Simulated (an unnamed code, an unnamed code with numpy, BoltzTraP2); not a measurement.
# LiF (Griceite): gap and masses at several levels of theory, part 2 of 2

Wanted: gap, extrema and masses of LiF (Griceite) under several levels of theory at one cell.

unnamed code; DFT LDA, scalar-relativistic, plane waves, PAW (the session's first sound run).

So far, gap on the ground-state mesh (eV): step 2 (the cell as tabulated, LDA) 8.84; step 4 (PBE, smearing width 0.01 eV) 9.09; step 5 (PBE, smearing width 0.01 eV, other band count) 9.09; step 6 (PBEsol, smearing width 0.01 eV) 8.92; step 7 (PBEsol, smearing width 0.01 eV, other band count) 8.92.

## Step 8: Self-consistent run, r2SCAN

The same cell under r2SCAN, with the cutoff that its files recommend.

This step: DFT r2SCAN, scalar-relativistic, plane waves, PAW (unnamed code).

input.yaml reads:

```yaml
crystal:
  lattice:
    - [0.0, 2.014, 2.014]
    - [2.014, 0.0, 2.014]
    - [2.014, 2.014, 0.0]
  atoms:
    - { symbol: Li, position: [0.0, 0.0, 0.0] }
    - { symbol: F, position: [0.5, 0.5, 0.5] }
kpoints:
  mp_grid: { grid: [10, 10, 10] }
hamiltonian:
  xc: r2scan
scf:
  occupations: { method: gaussian, width: 0.01 }
output:
  forces: true
  stress: true
  eigenvalues: true
  populations: true
```

Run with:

```
$ dft run input.yaml --threads 4 --pin off --max-ram 9216MiB --backend cpu --events-out ev --progress --plain --runs-dir out
```

Numbers of over 12 decimals in the logs are rounded to 6 here.

Log:

```text
[...]
Crystal: 2 atoms, lattice volume = 16.338 Å³
Basis set: ecut = 500 eV, 411 PW (Γ), exchange–correlation on 96×96×96 points (64 copies of the dense FFT grid, shifted against one another)
Bands: 9, of which v1, the nominal top of the filled ones, is band 5 counted from 1 (4 counted from 0)
Symmetry: 48 space group operations
[...]
k-points: 47 of 1000
[...]
--- Stress (GPa, compression-positive) ---
       -2.061807       0.000000       0.000000
       -0.000000      -2.061807       0.000000
        0.000000      -0.000000      -2.061807
  P = ⅓ Tr σ = -2.0618 GPa (-20.618 kbar)
--- Band table (eV; the first three rows and the last of 47) ---
[...]
--- Löwdin populations: 2 sites ---
  site symbol       q [e]
     0     Li      2.2075
     1      F      7.7401
  spilling = 0.005239 (of n_electrons = 10.000000)
[key lines of the parts left out:]
SCF converged after 6 iterations
Free energy (F): -1018.328842 eV
Fermi energy:    5.397509 eV
```

Wall time 0.57 s (4 threads of Arm Neoverse V2, shared host); peak memory 0.32 GiB.

Numbers from this step:

```
free energy                         : -1018.3288 eV
pressure                            : -2.062 GPa
energy per atom                     : -509.1644 eV
gap on the ground-state mesh        : 10.06 eV
direct gap on the ground-state mesh : 10.06 eV
```

Against step 6 (now r2SCAN and cutoff 500 eV), the gap on the ground-state mesh goes from 8.92 to 10.1 eV and the pressure goes from -1.06 GPa to -2.06 GPa. The first move goes the expected way: in the generalised Kohn-Sham scheme the meta-GGA's τ-dependent potential widens gaps.

## Step 9: Effective masses, r2SCAN

Against step 7, at the same geometry, the functional and the cutoff change.

input.yaml, the sections that differ from step 8:

```yaml
scf:
  occupations: { method: gaussian, width: 0.01 }
  n_extra_bands: 8
output:
  eigenvalues: true
  eigenstates:
    kpoints:
      - [0.0, 0.0, 0.0]
      - [0.0, 0.002564304, 0.002564304]
      - [0.002564304, 0.0, 0.002564304]
      - [0.002564304, 0.002564304, 0.0]
      - [0.001813237, 0.001813237, 0.003626474]
      - [-0.001813237, 0.001813237, 0.0]
      - [0.001813237, 0.003626474, 0.001813237]
      - [-0.001813237, 0.0, 0.001813237]
      [... 98 more points cut here ...]
checkpoint:
  read: start.run
  write: ck
  compress: false
  write_wavefunctions: false
  write_every: 100000
# crystal, kpoints, hamiltonian: as in step 8
```

The cutoff isn't typed and follows the default for these files.

Log:

```text
[...]
Crystal: 2 atoms, lattice volume = 16.338 Å³
Basis set: ecut = 500 eV, 411 PW (Γ), exchange–correlation on 96×96×96 points (64 copies of the dense FFT grid, shifted against one another)
Bands: 13, of which v1, the nominal top of the filled ones, is band 5 counted from 1 (4 counted from 0)
Symmetry: 48 space group operations
[...]
k-points: 47 of 1000
[...]
--- Band table (eV; the first three rows and the last of 47) ---
  k-point 0: bands = [... 1 lower, -20.7387, 0.3678, 0.3678, 0.3678, 10.4272, 25.9651, 25.9651, 25.9651, ... 4 higher]
  k-point 1: bands = [... 1 lower, -20.7006, 0.0820, 0.3439, 0.3439, 10.7275, 22.9822, 24.5720, 24.5720, ... 4 higher]
  k-point 2: bands = [... 1 lower, -20.5987, -0.6073, 0.2824, 0.2824, 11.4056, 20.4458, 23.0483, 23.0483, ... 4 higher]
  k-point 46: bands = [... 1 lower, -20.0838, -1.9904, -1.3823, -0.4593, 16.4964, 16.7948, 19.1394, 21.1115, ... 4 higher]
[key lines of the parts left out:]
SCF converged after 2 iterations
Free energy (F): -1018.328842 eV
Fermi energy:    5.397493 eV
```

The job ended after 0.75 s (4 threads; peak memory 0.29 GiB).

This step gave:

| Quantity | Value |
| --- | --- |
| gap | 10.06 eV |
| least direct gap at the extrema | 10.06 eV |

Principal masses from central differences at 0.008 and 0.03 1/Å; none where several bands meet, where no mass tensor could be fitted or where the gap at the point is too small for a parabola. Band extrema:

| band | point | k1 | k2 | k3 | valleys in the zone | degeneracy | E - E_VBM (eV) | direct gap there (eV) | m1 (m_e) | m2 (m_e) | m3 (m_e) | DOS mass of one valley (m_e) | conductivity mass (m_e) | non-parabolicity (1/eV) |
| --- | --- | --- | --- | --- | --- | --- | --- | --- | --- | --- | --- | --- | --- | --- |
| conduction | Γ | 0 | 0 | 0 | 1 | 1 | 10.06 | 10.06 | 0.864 | 0.864 | 0.864 | 0.864 | 0.864 | - |
| valence | Γ-K 0.12 | 0 | 0.0437 | -0.0437 | 12 | 1 | 0 | 10.22 | - | - | - | - | - | - |

The gap goes from 8.84 eV at the first level to 10.06 eV.

## Step 10: The levels side by side

This step: a comparison of the levels above (unnamed code with numpy post-processing).

Conductivity masses. Electrons: from the curvature at the edge. Holes: thermal values at 300 K, over all valleys and branches. CPU times add up the ground-state, band and mass runs of each level on shared hosts; where the first level's ground state is a relaxation, they do not compare like with like.

| level | gap (eV) | VBM | CBM | electron conductivity mass (mₑ) | hole conductivity mass (mₑ) | CPU (s) |
| --- | --- | --- | --- | --- | --- | --- |
| LDA, PAW | 8.841 | Γ–K at 0.19 | Γ | 0.9 | 3.28 | 6 |
| PBE, PAW | 9.088 | Γ–K at 0.13 | Γ | 0.881 | 3.43 | 6 |
| PBEsol, PAW | 8.916 | Γ–K at 0.14 | Γ | 0.876 | 3.36 | 6 |
| r2SCAN, PAW | 10.059 | Γ–K at 0.12 | Γ | 0.864 | 3.42 | 11 |

## Step 11: What came out

```json
{
  "LDA, PAW": "gap 8.84 eV, Γ–K at 0.19 to Γ, electron conductivity mass 0.9 mₑ",
  "PBE, PAW": "gap 9.09 eV, Γ–K at 0.13 to Γ, electron conductivity mass 0.881 mₑ",
  "PBEsol, PAW": "gap 8.92 eV, Γ–K at 0.14 to Γ, electron conductivity mass 0.876 mₑ",
  "r2SCAN, PAW": "gap 10.06 eV, Γ–K at 0.12 to Γ, electron conductivity mass 0.864 mₑ"
}
```

The electron mass moves less than the gap (0.86 to 0.9 mₑ), so the choice among these levels matters little for it. At the common cell the levels leave pressures from -6.5 to 2.1 GPa; each relaxed on its own would give another gap. Every level here is semilocal, and such functionals tend to give gaps that are too small, so their spread is no measure of the error. All levels share one cell, so the differences come from the level of theory, with the cutoffs and files that go with it.

[Launcher and loader lines and one remark on files are left out of these logs.]

[Logs are printed without paths, hosts, clocks, repeated set-up lines and the standing remarks that a program may print on its own settings, such as how far it seeks lower states.]

[Hosts, paths, dates, database ids (printed as entryN), source tags and the programs' standing remarks are cut or masked in the printed files.]
